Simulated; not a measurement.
# Si_i (6-fold void) in SiC (P6_3mc), charge +4, part 2 of 2

Wanted: the geometry of Si_i (6-fold void) at charge +4 in SiC (P6_3mc), and the states that it brings. We take a cell of 108 host atoms with 1 Si put in.

Plane-wave PAW DFT, r2SCAN; relaxation and single points of a defect supercell at fixed charge in a uniform background.

So far: Starting point; Geometry, r2SCAN.

### 3. Levels and charges at this geometry

Level of this step: plane-wave PAW DFT, r2SCAN; single point of a charged defect supercell on the structure relaxed with r2SCAN; PAW set soft_1.

The relaxed structure is kept and the sampling changed to a 2×2×2 shifted mesh. This run also reports how far each state near the gap is spread.

The sampling is now a 2×2×2 shifted mesh.

Contents of qp4.point/input.yaml:

```yaml
crystal:
  checkpoint: "../qp4.relax.run"
  host: checkpoint
total_charge: 4
basis:
  ecutwfc: 500
  xc_grid: 2
hamiltonian:
  xc: r2scan
  pseudopotentials: { kind: paw, paw: { folder: soft_1 } }
kpoints:
  mp_grid: { grid: [2, 2, 2], shift: [0.5, 0.5, 0.5] }
scf:
  occupations: { method: fermi_dirac, width: 0.01 }
  max_iter: 80
output:
  forces: true
  eigenvalues: true
  charged_corrections:
    epsilon: [7.09, 7.09, 7.35]
    static_epsilon: [10.43, 10.43, 10.95]
    defect_position: [0.111111, 0.222222, 0.437048]
  eigenstates: { localisation: true }
  populations: true
  band_densities: [{ bands: [v1, v1] }, { bands: [c1, c1] }]
  write_density: true
  write_potential: true
  volumetric_format: npy
  elf: true
checkpoint:
  read: "../qp4.relax.run"
  write: "../qp4.point.run"
  compress: false
  write_wavefunctions: false
  write_every: 100000
```

Started as:

```console
> dft run input.yaml --threads 4 --pin off --max-ram 15073MiB --backend cpu --events-out ev --progress --plain --runs-dir out
```

Numbers of over 12 decimals in the logs are rounded to 6 here.

Log:

```text
[...]
crystal.checkpoint: the structure is that of <dir>, a `relax` run, at its step 10: its result, under r2scan at a charge of 4 e; 109 atoms read, 0 with a starting moment; crystal.structure_sha256 for this input is
[...]
Crystal: 109 atoms, lattice volume = 1116.095 Å³
Basis set: ecut = 500 eV, 28399 PW (Γ), exchange–correlation on 144×144×240 points (8 copies of the dense FFT grid, shifted against one another)
Bands: 325, of which v1, the nominal top of the filled ones, is band 216 counted from 1 (215 counted from 0)
Symmetry: 1 space group operations
[...]
k-points: 4 of 8 (time reversal used)
[...]
SCF iter   7: F=-48806.008281 eV  HF=-48806.008281 eV  |F-HF|=2.58e-9  |Δ(HF+E_count)|=   1.26e-8  Δρ=8.12e-7  dr2=8.93e-9  dr2_τ=7.65e-10  ethr=2.31e-11  ⟨swp⟩=14.5  Hψ=9379  notcnv=0
SCF 1 converged in 7 iterations: F = -48806.008281 eV  dr2 = 8.93e-9
[...]
SCF converged after 7 iterations
Free energy (F): -48806.008281 eV
[...]
Internal energy: -48806.008281 eV  (E = F + TS)
E sigma→0 (E₀):  -48806.008281 eV
Fermi energy:    10.083578 eV
[...]
--- Forces (eV/Å), atoms counted from 1 ---
  atom   1  Si     0.04589759    -0.02425587     0.03337832
  atom   2  Si     0.00461081    -0.00405300    -0.01504729
  [... 2 atoms left out ...]
  atom   5  Si     0.06497706     0.00080861     0.03608023
  [... 2 atoms left out ...]
  atom   8  C      0.00864126     0.11881134     0.03865501
  [... 2 atoms left out ...]
  atom  11  C     -0.09036897     0.04456967    -0.04106030
  [... 5 atoms left out ...]
  atom  17  Si     0.05327741    -0.02615275     0.04313232
  [... 2 atoms left out ...]
  atom  20  C      0.14950132    -0.09460872     0.01158049
  [... 2 atoms left out ...]
  atom  23  C     -0.05843658    -0.02006269    -0.00409065
  [... 29 atoms left out ...]
  atom  53  Si     0.01801276    -0.06717667     0.02399087
  [... 2 atoms left out ...]
  atom  56  C     -0.10285447    -0.04703889     0.03694365
  [... 26 atoms left out ...]
  atom  83  C      0.00444843     0.04324861    -0.01047143
  [... 25 atoms left out ...]
  atom 109  Si     0.06366116    -0.03243239    -0.08535168
  max |Σ_I F_I| component: 1.95e-2 eV/Å
[...]
F Makov-Payne    = n/a  (the rows are of the electrons' constant alone; dft place-levels tells what screens the charge)
[...]
--- Band table (eV) ---
[...]
[... further k-points left out ...]
--- Löwdin populations: 109 sites ---
  site symbol       q [e]
     0     Si      2.9025
     1     Si      2.8866
  [... 2 atoms left out ...]
     4     Si      2.9266
  [... 2 atoms left out ...]
     7      C      4.9210
  [... 2 atoms left out ...]
    10      C      4.9191
  [... 5 atoms left out ...]
    16     Si      2.9253
  [... 2 atoms left out ...]
    19      C      4.9189
  [... 2 atoms left out ...]
    22      C      4.9178
  [... 29 atoms left out ...]
    52     Si      2.9260
  [... 2 atoms left out ...]
    55      C      4.9213
  [... 26 atoms left out ...]
    82      C      4.9177
  [... 25 atoms left out ...]
   108     Si      2.7786
  spilling = 0.010530 (of n_electrons = 432.000000)
--- Band densities, each state counted as filled ---
  window                                       electrons  max residual (eV)  cut levels
  bands: [v1, v1]                               2.000000             3.4e-9           0
  bands: [c1, c1]                               2.000000             4.3e-4           0
```

The job ended after 3.2 min (4 threads of Arm Neoverse V2, shared host; peak memory 8 GiB; 13 min of CPU time).

The column dr2 measures how far the density is from self-consistency, as an energy; F and HF (Harris–Foulkes) agree once it is small.

Under r2SCAN at a 2×2×2 shifted mesh the largest force component on this structure is 0.15 eV/Å, so it isn't at rest in these settings.

From eigenstates.tsv, first k-point; energies on the run's zero. The participation number counts the atoms that a state is spread over, of 109; bands count from 0.

| spin | band | energy (eV) | occupation | participation | largest share on | share |
| --- | --- | --- | --- | --- | --- | --- |
| both | 210 | 9.030 | 2.00 | 48.6 | C7 | 0.04 |
| both | 211 | 9.069 | 2.00 | 46.1 | C72 | 0.04 |
| both | 212 | 9.175 | 2.00 | 65.4 | C19 | 0.03 |
| both | 213 | 9.200 | 2.00 | 66.1 | C91 | 0.03 |
| both | 214 | 9.332 | 2.00 | 68.6 | C79 | 0.03 |
| both | 215 | 9.498 | 2.00 | 42.9 | C43 | 0.04 |
| both | 216 | 10.544 | 0.00 | 13.1 | Si109 | 0.23 |
| both | 217 | 12.162 | 0.00 | 79.0 | Si2 | 0.03 |
| both | 218 | 12.319 | 0.00 | 76.7 | Si14 | 0.03 |
| both | 219 | 12.411 | 0.00 | 75.6 | Si74 | 0.03 |
| both | 220 | 12.604 | 0.00 | 66.6 | Si17 | 0.05 |

Under r2SCAN at the first k-point of a 2×2×2 shifted mesh, the highest filled state is spread over 43 of 109 atoms, and the lowest empty one, 1.05 eV above it, is spread over 13 of 109 atoms.

Löwdin populations of the atoms near the centre, and their excess over far atoms of the same element, which can also hold differences between inequivalent host sites (the log counts sites from 0):

```
 atom  distance from the centre (Å)  electrons  excess
Si109                          0.26      2.779  -0.134
  C56                          1.94      4.921  -0.040
   C8                          1.95      4.921  -0.040
  C20                          1.96      4.919  -0.042
 Si53                          2.19      2.926   0.014
  Si5                          2.19      2.927   0.014
 Si17                          2.20      2.925   0.013
  C11                          2.37      4.919  -0.042
```

Smooth density of the highest filled band in the ac plane at fractional y = 0.222, through the centre, with atoms of Si and C within 0.45 Å of it.

Ten steps, logarithmic in the rise over the least value, from '_' (0.00 × 1e-2 Å⁻³) to '@' (2.29 × 1e-2 Å⁻³), each cell a mean:
```
====--..----::::--====::::----::::======::::----::::
--::____..--==++==--..____::--======::..__..::==++==
##**--::++**##%%####++::--++########**==..==**##%%##
##**==--**##########**====**##########++--++####%%##
====--::--==++======------============------==++====
::------::........::------::........::----::........
==********==::..--++******++==::::==**##****++--::::
==++++++**++--::--++**++****==--::==++**++**++==::::
::::....::::....::::::..::::::....::::::..::::..__..
____________________________________________________
____________......____________..::..____________....
..__________......__________..::::..____________....
____________________________________________________
____________________________________________________
____________..________________....______________....
____________....____________......______________....
____________________________________________________
....________....::....________..::::....______....::
--::..____::--====--::____..--======--::____..----==
--::..__..----====--::....::--======--::....::--====
........::::........::..::::::::::::::....::::......
==++====++++--..--==++==++**==::..--======**++==::::
##@@@@@@@@%%++--++%%@@@@@@@@##==--**%%@@@@@@%%**====
##@@@@%%%%##++==**%%@@%%%%%%##++==##%%@@%%%%%%**==++
```
Columns run along a (9.2 Å), rows up along c (15.1 Å). Atoms in or near the plane, at fractional coordinates: Si at (0.11, 0.84), Si at (0.11, 0.16), C at (0.11, 0.71), C at (0.11, 0.04), Si at (0.44, 0.83), Si at (0.45, 0.16), C at (0.44, 0.71), C at (0.44, 0.04), Si at (0.78, 0.83), Si at (0.78, 0.16), C at (0.78, 0.71), C at (0.78, 0.04), Si at (0.11, 0.42).

Smooth density of the lowest empty band in the ac plane at fractional y = 0.222, through the centre, with atoms of Si and C within 0.45 Å of it.

Values in Å⁻³, 13 rows by 16 columns, each cell a mean:
```
0.00 0.00 0.00 0.00 0.00 0.00 0.00 0.00 0.00 0.00 0.00 0.00 0.00 0.00 0.00 0.00
0.00 0.00 0.00 0.00 0.00 0.00 0.00 0.00 0.00 0.00 0.00 0.00 0.00 0.00 0.00 0.00
0.00 0.00 0.00 0.00 0.00 0.00 0.00 0.00 0.00 0.00 0.00 0.00 0.00 0.00 0.00 0.00
0.00 0.00 0.00 0.00 0.00 0.00 0.00 0.00 0.00 0.00 0.00 0.00 0.00 0.00 0.00 0.00
0.00 0.00 0.00 0.00 0.00 0.00 0.00 0.00 0.00 0.00 0.00 0.00 0.00 0.00 0.00 0.00
0.00 0.00 0.00 0.00 0.01 0.00 0.00 0.00 0.00 0.00 0.00 0.00 0.00 0.00 0.00 0.01
0.05 0.17 0.16 0.04 0.01 0.01 0.00 0.00 0.00 0.00 0.00 0.00 0.00 0.01 0.02 0.01
0.04 0.07 0.07 0.03 0.00 0.01 0.00 0.00 0.00 0.00 0.00 0.00 0.00 0.00 0.01 0.00
0.00 0.00 0.00 0.00 0.00 0.00 0.00 0.00 0.00 0.00 0.00 0.00 0.00 0.00 0.00 0.00
0.00 0.00 0.00 0.00 0.00 0.00 0.00 0.00 0.00 0.00 0.00 0.00 0.00 0.00 0.00 0.00
0.00 0.00 0.00 0.00 0.00 0.00 0.00 0.00 0.00 0.00 0.00 0.00 0.00 0.00 0.00 0.00
0.00 0.00 0.00 0.00 0.00 0.00 0.00 0.00 0.00 0.00 0.00 0.00 0.00 0.00 0.00 0.00
0.00 0.00 0.00 0.00 0.00 0.00 0.00 0.00 0.00 0.00 0.00 0.00 0.00 0.00 0.00 0.00
```
Columns run along a (9.2 Å), rows up along c (15.1 Å). Atoms in or near the plane, at fractional coordinates: Si at (0.11, 0.84), Si at (0.11, 0.16), C at (0.11, 0.71), C at (0.11, 0.04), Si at (0.44, 0.83), Si at (0.45, 0.16), C at (0.44, 0.71), C at (0.44, 0.04), Si at (0.78, 0.83), Si at (0.78, 0.16), C at (0.78, 0.71), C at (0.78, 0.04), Si at (0.11, 0.42).

ELF in the ac plane at fractional y = 0.222, through the centre, with atoms of Si and C within 0.45 Å of it. It is the smooth field of the valence electrons, not physical close to the nuclei.

Values, 13 rows by 16 columns, each cell a mean:
```
0.34 0.28 0.28 0.34 0.36 0.35 0.30 0.27 0.32 0.36 0.36 0.32 0.27 0.30 0.35 0.36
0.65 0.31 0.32 0.66 0.66 0.67 0.43 0.25 0.58 0.67 0.67 0.56 0.24 0.45 0.68 0.66
0.45 0.55 0.53 0.44 0.31 0.41 0.51 0.57 0.47 0.34 0.35 0.48 0.57 0.49 0.39 0.32
0.71 0.53 0.58 0.68 0.31 0.59 0.65 0.48 0.72 0.40 0.43 0.72 0.45 0.69 0.55 0.32
0.51 0.48 0.50 0.50 0.34 0.48 0.52 0.48 0.53 0.39 0.41 0.53 0.47 0.53 0.46 0.34
0.35 0.05 0.07 0.41 0.72 0.54 0.13 0.04 0.28 0.65 0.63 0.22 0.04 0.17 0.59 0.71
0.52 0.31 0.33 0.54 0.65 0.55 0.18 0.08 0.37 0.68 0.66 0.32 0.06 0.22 0.57 0.65
0.53 0.26 0.27 0.56 0.52 0.34 0.09 0.04 0.23 0.54 0.51 0.19 0.03 0.10 0.38 0.54
0.49 0.19 0.22 0.54 0.76 0.64 0.20 0.08 0.41 0.76 0.74 0.34 0.07 0.24 0.69 0.75
0.28 0.13 0.15 0.32 0.43 0.38 0.18 0.13 0.27 0.42 0.41 0.24 0.12 0.21 0.39 0.42
0.67 0.31 0.36 0.68 0.66 0.69 0.41 0.30 0.59 0.68 0.69 0.55 0.28 0.46 0.69 0.66
0.47 0.71 0.69 0.43 0.16 0.34 0.65 0.73 0.55 0.22 0.24 0.58 0.73 0.63 0.30 0.16
0.78 0.49 0.54 0.75 0.39 0.69 0.65 0.41 0.77 0.50 0.54 0.76 0.38 0.69 0.65 0.40
```
Columns run along a (9.2 Å), rows up along c (15.1 Å). Atoms in or near the plane, at fractional coordinates: Si at (0.11, 0.84), Si at (0.11, 0.16), C at (0.11, 0.71), C at (0.11, 0.04), Si at (0.44, 0.83), Si at (0.45, 0.16), C at (0.44, 0.71), C at (0.44, 0.04), Si at (0.78, 0.83), Si at (0.78, 0.16), C at (0.78, 0.71), C at (0.78, 0.04), Si at (0.11, 0.42).

From the caveats of place-levels on the r2SCAN run of this state at a 2×2×2 shifted mesh, each cut to its opening words:

- charge +4: it parts from the run at its places by a charge that spreads by about 2.2 Å along one vector (1.4 Å or more is wide), by its potential at epsilon [7.09, 7.09, [...]
- charge +4: a band-filling correction moves a carrier to the host's band edge, which changes its energy by -0.206 eV

### 4. Outcome

| Property | Result |
| --- | --- |
| charge | +4 |
| total moment | none, the run has no spin polarisation |
| energy gained in the first finished relaxation of this state as set up | 7.91 eV, from the start as set up |
| largest displacement from the places given at the start | 0.27 Å |
| neighbours of Si109 | C 1.84, C 1.84, C 1.84, Si 2.33, Si 2.34, Si 2.35 Å |
| highest filled state at the first k-point | spread over 43 of 109 atoms |
| lowest empty state at the first k-point | 1.05 eV above it, spread over 13 of 109 atoms |

In words: At charge +4 the cell relaxes by 7.91 eV from its start (a figure that depends in part on that start) in its first finished relaxation; after the last one (r2SCAN) atoms stand up to 0.27 Å from the places given at the start; at the first k-point the highest filled state is spread over 43 of 109 atoms and the lowest empty one lies 1.05 eV above it. place-levels (r2SCAN) holds charge +4 at 0 μB, and puts (+4/+3) at -0.19 eV (with band filling) above the valence top, with a gap of 2.37 eV. The energy fell by 7.909 eV from the randomly displaced start; against the sites as typed, Si109 ends farthest off, by 0.27 Å, once the mean shift is taken out. Against a neutral run at the same places, place-levels reads the difference in charge as wide (2.20 Å where it is widest against the cell, wide from 1.39 Å); the carrier so read can be that of either run. Under r2SCAN at a 2×2×2 shifted mesh, the place-levels run that reads this state adds a band-filling term of -0.21 eV, which it does where it finds carriers beyond a band edge of the host. What this leaves open: r2SCAN makes the gap too small and tends to spread out bound carriers; force components of up to 0.15 eV/Å remain in a run at the final settings.

[Logs are printed without paths, hosts, clocks, repeated set-up lines and the standing remarks that a program may print on its own settings, such as how far it seeks lower states.]

[Hosts, paths, dates, database ids (printed as entryN), source tags and the programs' standing remarks are cut or masked in the printed files.]

[A defect's name tells the site on which it was built; relaxed atoms can leave that site.]

[For some hosts the program warned that the k-mesh of the response run may be too coarse for force constants and the static dielectric constant; such warnings are not shown here.]
